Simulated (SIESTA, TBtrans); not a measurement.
# 1,2-ethanediamine between adatoms on two Au(111) faces, 3 x 3 cell: electron transport, first of a series, part 2 of 3

The experiment to be met: break-junction conductances of alkanediamines with 2 to 8 carbon atoms on gold decay with β = 0.91 ± 0.03 per methylene group (Single-molecule circuits with well-defined molecular conductance (2006), arXiv cond-mat/0603281). How does the conductance change along a series of junctions, the first being 1,2-ethanediamine between adatoms on two Au(111) faces, 3 x 3 cell? The current runs along the third cell vector; the first and last atoms are layers of the leads.

SIESTA 5.4.2 and TBtrans 5.4.2; PBE, numerical atomic orbitals (SZP), PseudoDojo norm-conserving files converted to PSML; Green functions with half-infinite leads (the session's first sound run).

So far. Step 2 (The electrode): SIESTA lists orbital radii in bohr. The longest on the lead's atoms, 6.13 bohr, is 3.24 Å, so two such orbitals overlap up to 6.49 Å; the nearest atoms of layers two apart are 9.78 Å apart. The projectors of the pseudopotentials let the Hamiltonian reach a little farther than the overlap.

## Step 3: The junction at zero bias, 86 atoms, case carbon atoms 2

This step: PBE, numerical atomic orbitals (SZP), PseudoDojo norm-conserving files converted to PSML; periodic run of the junction (SIESTA 5.4.2).

The junction runs as a periodic cell, and its Hamiltonian is saved for the transmission.

The input, DEV.fdf:

```
SystemLabel DEV
NumberOfAtoms 86
NumberOfSpecies 4
%block ChemicalSpeciesLabel
  1 79 Au
  2 7 N
  3 1 H
  4 6 C
%endblock ChemicalSpeciesLabel
LatticeConstant 1.0 Ang
%block LatticeVectors
  8.845906 0.000000 0.000000
  4.422953 7.660779 0.000000
  0.000000 0.000000 28.726633
%endblock LatticeVectors
AtomicCoordinatesFormat Ang
%block AtomicCoordinatesAndAtomicSpecies
  0.000000 0.000000 1.203775 1
  1.474318 2.553593 1.203775 1
  2.948635 5.107186 1.203775 1
  2.948635 0.000000 1.203775 1
  4.422953 2.553593 1.203775 1
  5.897271 5.107186 1.203775 1
  5.897271 0.000000 1.203775 1
  7.371588 2.553593 1.203775 1
  8.845906 5.107186 1.203775 1
  1.474318 0.851198 3.611326 1
  2.948635 3.404791 3.611326 1
  4.422953 5.958384 3.611326 1
  4.422953 0.851198 3.611326 1
  5.897271 3.404791 3.611326 1
  7.371588 5.958384 3.611326 1
  7.371588 0.851198 3.611326 1
  8.845906 3.404791 3.611326 1
  10.320223 5.958384 3.611326 1
  2.948635 1.702395 6.018877 1
  4.422953 4.255988 6.018877 1
  5.897271 6.809581 6.018877 1
  5.897271 1.702395 6.018877 1
  7.371588 4.255988 6.018877 1
  8.845906 6.809581 6.018877 1
  8.845906 1.702395 6.018877 1
  10.320223 4.255988 6.018877 1
  11.794541 6.809581 6.018877 1
  4.422953 2.553593 8.185672 1
  3.983956 2.300130 10.130698 2
  3.045787 2.697911 10.172473 3
  3.859399 1.288755 10.172479 3
  4.876420 3.833386 11.230838 3
  5.758020 2.306466 11.230848 3
  4.755731 2.745739 11.288684 4
  4.090167 2.361472 12.622847 4
  3.969459 1.273827 12.680687 3
  3.087886 2.800761 12.680688 3
  5.800116 2.409269 13.739053 3
  4.986516 3.818435 13.739066 3
  4.861951 2.807061 13.780834 2
  4.422953 2.553593 15.725859 1
  1.474318 0.851198 17.892655 1
  2.948635 3.404791 17.892655 1
  4.422953 5.958384 17.892655 1
  4.422953 0.851198 17.892655 1
  5.897271 3.404791 17.892655 1
  7.371588 5.958384 17.892655 1
  7.371588 0.851198 17.892655 1
  8.845906 3.404791 17.892655 1
  10.320223 5.958384 17.892655 1
  2.948635 1.702395 20.300205 1
  4.422953 4.255988 20.300205 1
  5.897271 6.809581 20.300205 1
  5.897271 1.702395 20.300205 1
  7.371588 4.255988 20.300205 1
  8.845906 6.809581 20.300205 1
  8.845906 1.702395 20.300205 1
  10.320223 4.255988 20.300205 1
  11.794541 6.809581 20.300205 1
  0.000000 0.000000 22.707756 1
  1.474318 2.553593 22.707756 1
  2.948635 5.107186 22.707756 1
  2.948635 0.000000 22.707756 1
  4.422953 2.553593 22.707756 1
  5.897271 5.107186 22.707756 1
  5.897271 0.000000 22.707756 1
  7.371588 2.553593 22.707756 1
  8.845906 5.107186 22.707756 1
  1.474318 0.851198 25.115307 1
  2.948635 3.404791 25.115307 1
  4.422953 5.958384 25.115307 1
  4.422953 0.851198 25.115307 1
  5.897271 3.404791 25.115307 1
  7.371588 5.958384 25.115307 1
  7.371588 0.851198 25.115307 1
  8.845906 3.404791 25.115307 1
  10.320223 5.958384 25.115307 1
  2.948635 1.702395 27.522857 1
  4.422953 4.255988 27.522857 1
  5.897271 6.809581 27.522857 1
  5.897271 1.702395 27.522857 1
  7.371588 4.255988 27.522857 1
  8.845906 6.809581 27.522857 1
  8.845906 1.702395 27.522857 1
  10.320223 4.255988 27.522857 1
  11.794541 6.809581 27.522857 1
%endblock AtomicCoordinatesAndAtomicSpecies
XC.Functional GGA
XC.Authors PBE
PAO.BasisSize SZP
PAO.EnergyShift 0.01 Ry
PAO.SplitNorm 0.15
Mesh.Cutoff 300 Ry
ElectronicTemperature 300 K
Spin non-polarized
MaxSCFIterations 200
SCF.MustConverge true
SCF.DM.Tolerance 0.0001
SCF.H.Tolerance 0.001 eV
SCF.Mixer.Method Pulay
SCF.Mixer.Weight 0.05
SCF.Mixer.History 10
WriteMullikenPop 1
%block kgrid.MonkhorstPack
  4 0 0 0.0
  0 4 0 0.0
  0 0 2 0.0
%endblock kgrid.MonkhorstPack
%block TS.Elecs
  Left
  Right
%endblock TS.Elecs
%block TS.Elec.Left
  HS ELEC.TSHS
  chemical-potential Left
  semi-inf-direction -A3
  electrode-position 1
  bulk false
  Eta 0.0001 eV
  Out-of-core true
  tbt.Out-of-core false
%endblock TS.Elec.Left
%block TS.Elec.Right
  HS ELEC.TSHS
  chemical-potential Right
  semi-inf-direction +A3
  electrode-position end -1
  bulk false
  Eta 0.0001 eV
  Out-of-core true
  tbt.Out-of-core false
%endblock TS.Elec.Right
%block TS.ChemPots
  Left
  Right
%endblock TS.ChemPots
%block TS.ChemPot.Left
  mu V/2
  contour.eq
    begin
      C-Left
      T-Left
    end
%endblock TS.ChemPot.Left
%block TS.Contour.C-Left
  part circle
  from -130.0 eV + V/2 to -10 kT + V/2
  points 40
  method g-legendre
%endblock TS.Contour.C-Left
%block TS.Contour.T-Left
  part tail
  from prev to inf
  points 10
  method g-fermi
%endblock TS.Contour.T-Left
%block TS.ChemPot.Right
  mu -V/2
  contour.eq
    begin
      C-Right
      T-Right
    end
%endblock TS.ChemPot.Right
%block TS.Contour.C-Right
  part circle
  from -130.0 eV - V/2 to -10 kT - V/2
  points 40
  method g-legendre
%endblock TS.Contour.C-Right
%block TS.Contour.T-Right
  part tail
  from prev to inf
  points 10
  method g-fermi
%endblock TS.Contour.T-Right
TS.Elecs.Neglect.Principal true
TS.Contours.Eq.Pole 2.5 eV
%block TS.Contours.nEq
  neq
%endblock TS.Contours.nEq
%block TS.Contour.nEq.neq
  part line
  from -|V|/2 - 5 kT to |V|/2 + 5 kT
  delta 0.02 eV
  method mid-rule
%endblock TS.Contour.nEq.neq
SaveElectrostaticPotential true
DM.UseSaveDM true
SolutionMethod diagon
TS.HS.Save true
```

Launch:

```sh
> OMP_NUM_THREADS=1 mpirun -n 4 siesta DEV.fdf > s0.scf0.out
```

Output:

```text
[set-up: chosen lines alone; mixer, timer, moment and ruler lines and repeats of a warning are left out throughout]
                           *  WELCOME TO SIESTA  *
reinit: Reading from file DEV.fdf
reinit: System Label: DEV
Semicore shell(s) with  8 electrons included in the valence for Au
# WARNING: This information might be incomplete!
siesta: System type = bulk
initatomlists: Number of atoms, orbitals, and projectors:     86  1030  1922
redata: Spin configuration                          = none
redata: Mesh Cutoff                                 =   300.0000 Ry
redata: Max. number of SCF Iter                     =      200
Total number of electrons:  1432.000000
siesta: k-grid: Number of k-points = 23
Attempting to read DM from file... Failed...
InitMesh: MESH = 80 x 80 x 300 = 1920000
InitMesh: Mesh cutoff (required, used) =   300.000   301.395 Ry
[...]
iscf     Eharris(eV)        E_KS(eV)     FreeEng(eV)     dDmax    Ef(eV) dHmax(eV)
   scf:    1  -298662.650071  -299039.326346  -299039.372962  1.201276  0.481042 38.029755
   scf:    2  -298312.767586  -298979.985280  -298980.084467  0.452531 -0.200338 40.755779
   scf:    3  -299155.159412  -299203.737617  -299203.797968  0.230202 -0.068468 14.370837
   scf:    4  -299258.921874  -299232.820669  -299232.886699  0.038702 -0.474594  9.717023
   scf:    5  -299313.690522  -299285.540178  -299285.588793  0.126586 -1.854120  6.360294
   scf:    6  -299295.109722  -299291.981310  -299292.043172  0.043369 -1.981976  3.140389
   scf:    7  -299292.285554  -299292.148880  -299292.210089  0.001291 -1.972990  2.911171
   scf:    8  -299291.711466  -299291.941074  -299292.005345  0.002986 -2.001213  3.058277
   scf:    9  -299293.651004  -299293.246480  -299293.293921  0.022745 -1.828244  0.876434
   scf:   10  -299293.361266  -299293.316427  -299293.363618  0.004835 -1.818180  0.591948
   scf:   11  -299293.351712  -299293.366627  -299293.416014  0.005021 -1.790848  0.281980
   scf:   12  -299293.217131  -299293.332769  -299293.382166  0.003231 -1.758615  0.555939
   scf:   13  -299293.360575  -299293.380979  -299293.429435  0.002944 -1.784479  0.152685
   scf:   14  -299293.375133  -299293.381788  -299293.430600  0.001141 -1.770972  0.121345
   scf:   15  -299293.384803  -299293.383990  -299293.432632  0.000648 -1.773999  0.019562
   scf:   16  -299293.384214  -299293.384115  -299293.432744  0.000161 -1.773608  0.018337
   scf:   17  -299293.384240  -299293.384184  -299293.432818  0.000188 -1.773355  0.005793
   scf:   18  -299293.384199  -299293.384192  -299293.432828  0.000049 -1.773291  0.003842
   scf:   19  -299293.384208  -299293.384200  -299293.432838  0.000092 -1.773328  0.002380
   scf:   20  -299293.384210  -299293.384206  -299293.432845  0.000135 -1.773540  0.001958
   scf:   21  -299293.384208  -299293.384207  -299293.432846  0.000020 -1.773577  0.001928
   scf:   22  -299293.384217  -299293.384212  -299293.432848  0.000059 -1.773691  0.000884
SCF Convergence by DM+H criterion
max |DM_out - DM_in|         :     0.0000593914
max |H_out - H_in|      (eV) :     0.0008841517
SCF cycle converged after 22 iterations
[...]
siesta: E_KS(eV) =          -299293.3842
[...]
Max    3.777800    constrained
[...]
siesta: Final energy (eV):
siesta:  Band Struct. =  -47133.070023
siesta:       Kinetic =   85958.238567
siesta:       Hartree =  608598.221092
siesta:         Edftu =       0.000000
siesta:       Eso     =       0.000000
siesta:    Ext. field =       0.000000
siesta:         Exch. =  -49647.329392
siesta:         Corr. =   -3071.942415
siesta:     Bulk bias =       0.000000
siesta:   Exch.-corr. =  -52719.271807
siesta:  Ion-electron =-1312333.101471
siesta:       Ion-ion =  371202.529407
siesta:       Ekinion =       0.000000
siesta: D3 dispersion =       0.000000
siesta:         Total = -299293.384212
siesta:         Fermi =      -1.773691
[...]
WARNING: BASIS_ENTHALPY and BASIS_HARRIS_ENTHALPY files are deprecated. They will be removed in future releases.
[...]
dhscf: Vacuum level (max, mean) =    1.077388    0.249759 eV
[...]
Job completed
Job completed
```

Wall time 12 min (4 MPI ranks of Arm Neoverse V1, shared host); peak memory 1.4 GiB.

Numbers from this step:

| Item | Value |
| --- | --- |
| free energy | -299293.4328 eV |
| Fermi energy | -1.774 eV |
| orbitals | 1030 |

This run is periodic; the leads' self-energies come in only at the next step. The largest force on an atom between the electrode layers is 3.9 eV/Å, so this geometry lies far from its minimum at this level.

## Step 4: Transmission at zero bias, 86 atoms, case carbon atoms 2

This step: PBE, numerical atomic orbitals (SZP), PseudoDojo norm-conserving files converted to PSML; Hamiltonian of the periodic cell between leads' self-energies (TBtrans 5.4.2).

With the Hamiltonian fixed, the transmission follows on an energy grid along the real axis; no further self-consistency is needed.

The input, TBT.fdf:

```
TS.Voltage 0 eV
TBT.HS DEV.TSHS
%block TBT.k
  4 0 0 0.0
  0 4 0 0.0
  0 0 1 0.0
%endblock TBT.k
%block TBT.Contour.line
  from -1.02 eV to 1.02 eV
  delta 0.04 eV
  method mid-rule
%endblock TBT.Contour.line
TBT.T.Bulk true
TBT.DOS.Gf true
TBT.T.Eig 3
TBT.Elecs.Eta 0.0001 eV
%include DEV.fdf
```

Launch:

```sh
> OMP_NUM_THREADS=1 mpirun -n 4 tbtrans TBT.fdf > s0.tbt0.out
```

Output:

```text
[set-up: chosen lines alone; mixer, timer, moment and ruler lines and repeats of a warning are left out throughout]
                           *  WELCOME TO TBtrans  *
reinit: Reading from file TBT.fdf
reinit: System Label: DEV
tbt: Number of transport k-points = 10
tbt: Electronic temperature (reference)             =  300.0000 K
tbt: No applied bias
tbt:           >> Electrodes <<
tbt: >> Left
tbt:   Chemical shift                               =    0.000000 eV
tbt:   Electronic temperature                       =  300.000000 K
tbt:   Electrode self-energy imaginary Eta          =  0.1000E-03 eV
tbt: >> Right
tbt:   Chemical shift                               =    0.000000 eV
tbt:   Electronic temperature                       =  300.000000 K
tbt:   Electrode self-energy imaginary Eta          =  0.1000E-03 eV
ts:              >> TBtrans contour <<
 Left principal cell is perfect!
 Right principal cell is perfect!
Region (32): [A]-device
  [ 28 -- 59 ]
  [ 1 -- 27 ]
  [ 28 -- 34 ]
  [ 60 -- 86 ]
  [ 42 -- 59 ]
Region (3): [TRI] device region
tbt: [memory] sum of electrode and sparse: 28.150 MB
tbt: Estimated file size of DEV.TBT.nc: 2.027 MB
[...]
Currents (ensure entire Fermi function window):
Left -> Right, V [V] / I [A]:  0.00000     V /  0.00000     A
Left -> Right, V [V] / P [W]:  0.00000     V /  0.00000     W
```

Wall time 9.8 min (4 MPI ranks); peak memory 0.4 GiB.

Numbers from this step:

| Item | Value |
| --- | --- |
| transmission at the Fermi level | 0.01518 |
| open channels of the lead | 7.685 |
| conductance | 0.01541 G₀ |
| thermopower | -11.72 μV/K |

One spin. Transmission against energy, zero at the Fermi level:

energy (eV), transmission and a bar from the least value:
```
   -1.000     0.0093 
   -0.920     0.0093 
   -0.880     0.0094 
   -0.800     0.0097 
   -0.720     0.0101 #
   -0.640     0.0109 #
   -0.600     0.0117 ##
   -0.520     0.0145 #####
   -0.440     0.0192 #########
   -0.400     0.0202 #########
   -0.360     0.0182 ########
   -0.320     0.0153 #####
   -0.240     0.0133 ###
   -0.160     0.0134 ####
   -0.120     0.0136 ####
   -0.040     0.0145 ####
    0.000     0.0152 #####
    0.040     0.0161 ######
    0.120     0.0193 #########
    0.160     0.0272 ###############
    0.200     0.0443 ##############################
    0.240     0.0421 ############################
    0.320     0.0130 ###
    0.360     0.0101 #
    0.440     0.0095 
    0.520     0.0100 #
    0.600     0.0107 #
    0.640     0.0112 ##
    0.720     0.0122 ##
    0.800     0.0133 ####
    0.880     0.0148 #####
    0.920     0.0157 #####
    1.000     0.0178 #######
```

At the mean Fermi level; k in fractions of b1, b2. Transmission by k:

```tsv
k1	k2	weight	t
-0.25	6.80e-18	0.125	0.02014
0	0	0.0625	2.39e-4
0.5	-1.36e-17	0.0625	0.01259
-0.25	0.25	0.125	0.01135
0	0.25	0.125	0.02014
0.25	0.25	0.125	0.01984
0.5	0.25	0.125	0.01496
-0.25	0.5	0.125	0.01496
0	0.5	0.0625	0.01259
0.5	0.5	0.0625	0.01471
```

One spin. The open channels of the lead by energy, zero at the Fermi level:

```tsv
energy (eV)	open channels of the lead
-1.000	5.69
-0.920	5.69
-0.800	5.69
-0.720	5.69
-0.600	5.81
-0.520	5.81
-0.440	6.56
-0.320	7.68
-0.240	7.68
-0.160	7.68
-0.040	7.69
0.000	7.69
0.040	7.69
0.160	7.31
0.240	7.31
0.320	7.31
0.440	7.31
0.520	7.31
0.600	7.31
0.720	7.31
0.800	7.31
0.920	7.31
1.000	7.31
```

Table of eigenchannel transmission by energy, zero at the Fermi level:

```tsv
energy (eV)	channel 1	channel 2
-1.000	0.00925	7.2e-6
-0.920	0.00931	6.6e-6
-0.800	0.00967	5.8e-6
-0.720	0.0100	5.4e-6
-0.600	0.0117	5.0e-6
-0.520	0.0145	4.8e-6
-0.440	0.0192	5.2e-6
-0.320	0.0153	6.3e-6
-0.240	0.0133	7.8e-6
-0.160	0.0133	9.1e-6
-0.040	0.0145	9.8e-6
0.000	0.0152	9.9e-6
0.040	0.0161	1.0e-5
0.160	0.0272	9.7e-6
0.240	0.0420	1.0e-5
0.320	0.0130	1.0e-5
0.440	0.00954	9.2e-6
0.520	0.0100	8.5e-6
0.600	0.0107	9.3e-6
0.720	0.0121	1.1e-5
0.800	0.0133	1.2e-5
0.920	0.0157	1.4e-5
1.000	0.0178	1.5e-5
```

The conductance is 0.0154 G0. At the Fermi level one eigenchannel carries it, with T = 0.015 (means over the transverse mesh). The thermopower is negative, since T(E) rises through the Fermi level. By hand: With G0 = 2e²/h = 77.48 µS, G = 0.0154 × 77.48 µS = 1.19 µS, a resistance of 838 kΩ a cell. Mott's formula S = −(π²k²T/3e) d ln T/dE has the factor 7.33 µV/K × eV at 300 K; T(−0.05 eV) = 0.01438 and T(+0.05 eV) = 0.01639 give a slope of 1.31 per eV and S ≈ -9.57 µV/K, against -11.7 from the full integral.

## Step 5: Self-consistent junction, 0 V, 92 atoms, case carbon atoms 4

This step: PBE, numerical atomic orbitals (SZP), PseudoDojo norm-conserving files converted to PSML; periodic run of the junction (SIESTA 5.4.2).

System of this step: 1,4-butanediamine between adatoms on two Au(111) faces, 3 x 3 cell. The cell holds 92 atoms: 74 Au, 2 N, 12 H and 4 C. Cell: a = 8.846 Å, b = 8.846 Å, c = 31.172 Å, α = 90.0°, β = 90.0°, γ = 60.0°. Regions: left electrode layer, 27 atoms (27 Au); scattering region, 38 atoms (20 Au, 2 N, 12 H and 4 C); right electrode layer, 27 atoms (27 Au). The structure's axis is c.

Changed here: carbon atoms 4.

DEV.fdf: that of step 3 with these lines changed.

```diff
@@ -1,3 +1,3 @@
 SystemLabel DEV
-NumberOfAtoms 86
+NumberOfAtoms 92
 NumberOfSpecies 4
@@ -13,3 +13,3 @@
   4.422953 7.660779 0.000000
-  0.000000 0.000000 28.726633
+  0.000000 0.000000 31.171923
 %endblock LatticeVectors
@@ -45,60 +45,11 @@
   4.422953 2.553593 8.185672 1
-  3.983956 2.300130 10.130698 2
-  3.045787 2.697911 10.172473 3
-  3.859399 1.288755 10.172479 3
-  4.876420 3.833386 11.230838 3
-  5.758020 2.306466 11.230848 3
-  4.755731 2.745739 11.288684 4
-  4.090167 2.361472 12.622847 4
-  3.969459 1.273827 12.680687 3
-  3.087886 2.800761 12.680688 3
-  5.800116 2.409269 13.739053 3
-  4.986516 3.818435 13.739066 3
-  4.861951 2.807061 13.780834 2
-  4.422953 2.553593 15.725859 1
-  1.474318 0.851198 17.892655 1
-  2.948635 3.404791 17.892655 1
-  4.422953 5.958384 17.892655 1
-  4.422953 0.851198 17.892655 1
-  5.897271 3.404791 17.892655 1
-  7.371588 5.958384 17.892655 1
-  7.371588 0.851198 17.892655 1
-  8.845906 3.404791 17.892655 1
-  10.320223 5.958384 17.892655 1
-  2.948635 1.702395 20.300205 1
-  4.422953 4.255988 20.300205 1
-  5.897271 6.809581 20.300205 1
-  5.897271 1.702395 20.300205 1
-  7.371588 4.255988 20.300205 1
-  8.845906 6.809581 20.300205 1
-  8.845906 1.702395 20.300205 1
-  10.320223 4.255988 20.300205 1
-  11.794541 6.809581 20.300205 1
-  0.000000 0.000000 22.707756 1
-  1.474318 2.553593 22.707756 1
-  2.948635 5.107186 22.707756 1
-  2.948635 0.000000 22.707756 1
-  4.422953 2.553593 22.707756 1
-  5.897271 5.107186 22.707756 1
-  5.897271 0.000000 22.707756 1
-  7.371588 2.553593 22.707756 1
-  8.845906 5.107186 22.707756 1
-  1.474318 0.851198 25.115307 1
-  2.948635 3.404791 25.115307 1
-  4.422953 5.958384 25.115307 1
-  4.422953 0.851198 25.115307 1
-  5.897271 3.404791 25.115307 1
-  7.371588 5.958384 25.115307 1
-  7.371588 0.851198 25.115307 1
-  8.845906 3.404791 25.115307 1
-  10.320223 5.958384 25.115307 1
-  2.948635 1.702395 27.522857 1
-  4.422953 4.255988 27.522857 1
-  5.897271 6.809581 27.522857 1
-  5.897271 1.702395 27.522857 1
-  7.371588 4.255988 27.522857 1
-  8.845906 6.809581 27.522857 1
-  8.845906 1.702395 27.522857 1
-  10.320223 4.255988 27.522857 1
-  11.794541 6.809581 27.522857 1
+  3.928297 2.268003 10.112805 2
+  2.990674 2.666278 10.152721 3
+[... 56 atom lines left out ...]
+  5.897271 1.702395 29.968148 1
+  7.371588 4.255988 29.968148 1
+  8.845906 6.809581 29.968148 1
+  8.845906 1.702395 29.968148 1
+  10.320223 4.255988 29.968148 1
+  11.794541 6.809581 29.968148 1
 %endblock AtomicCoordinatesAndAtomicSpecies
```

Atom lines that are left out differ too.

Launch:

```sh
> OMP_NUM_THREADS=1 mpirun -n 4 siesta DEV.fdf > s1.scf0.out
```

Output:

```text
[...]
initatomlists: Number of atoms, orbitals, and projectors:     92  1064  1958
siesta: k-grid: Number of k-points = 23
Attempting to read DM from file... Failed...
InitMesh: MESH = 80 x 80 x 360 = 2304000
[...]
iscf     Eharris(eV)        E_KS(eV)     FreeEng(eV)     dDmax    Ef(eV) dHmax(eV)
[...]
scf:   20  -299681.828960  -299681.828956  -299681.877581  0.000094 -1.728267  0.001753
   scf:   21  -299681.828961  -299681.828959  -299681.877583  0.000060 -1.728309  0.001344
   scf:   22  -299681.828967  -299681.828963  -299681.877585  0.000062 -1.728349  0.001092
   scf:   23  -299681.828969  -299681.828966  -299681.877586  0.000037 -1.728430  0.000620
[...]
SCF Convergence by DM+H criterion
max |DM_out - DM_in|         :     0.0000370449
max |H_out - H_in|      (eV) :     0.0006196797
SCF cycle converged after 23 iterations
siesta:         Total = -299681.828966
siesta:         Fermi =      -1.728430
dhscf: Vacuum level (max, mean) =    1.064713   -0.004106 eV
Job completed
```

Run time: 14 min. Hardware: 4 MPI ranks; peak memory 1.5 GiB.

The largest force on an atom between the electrode layers is 3.8 eV/Å, so this geometry lies far from its minimum at this level.

(Part 2 of 3 ends here.)

[Logs are printed without paths, hosts, clocks, repeated set-up lines and the standing remarks that a program may print on its own settings, such as how far it seeks lower states.]

[Hosts, paths, dates, database ids (printed as entryN), source tags and the programs' standing remarks are cut or masked in the printed files.]

[The hand estimate by Mott's formula is printed only where it lies within 25 % of the full integral.]
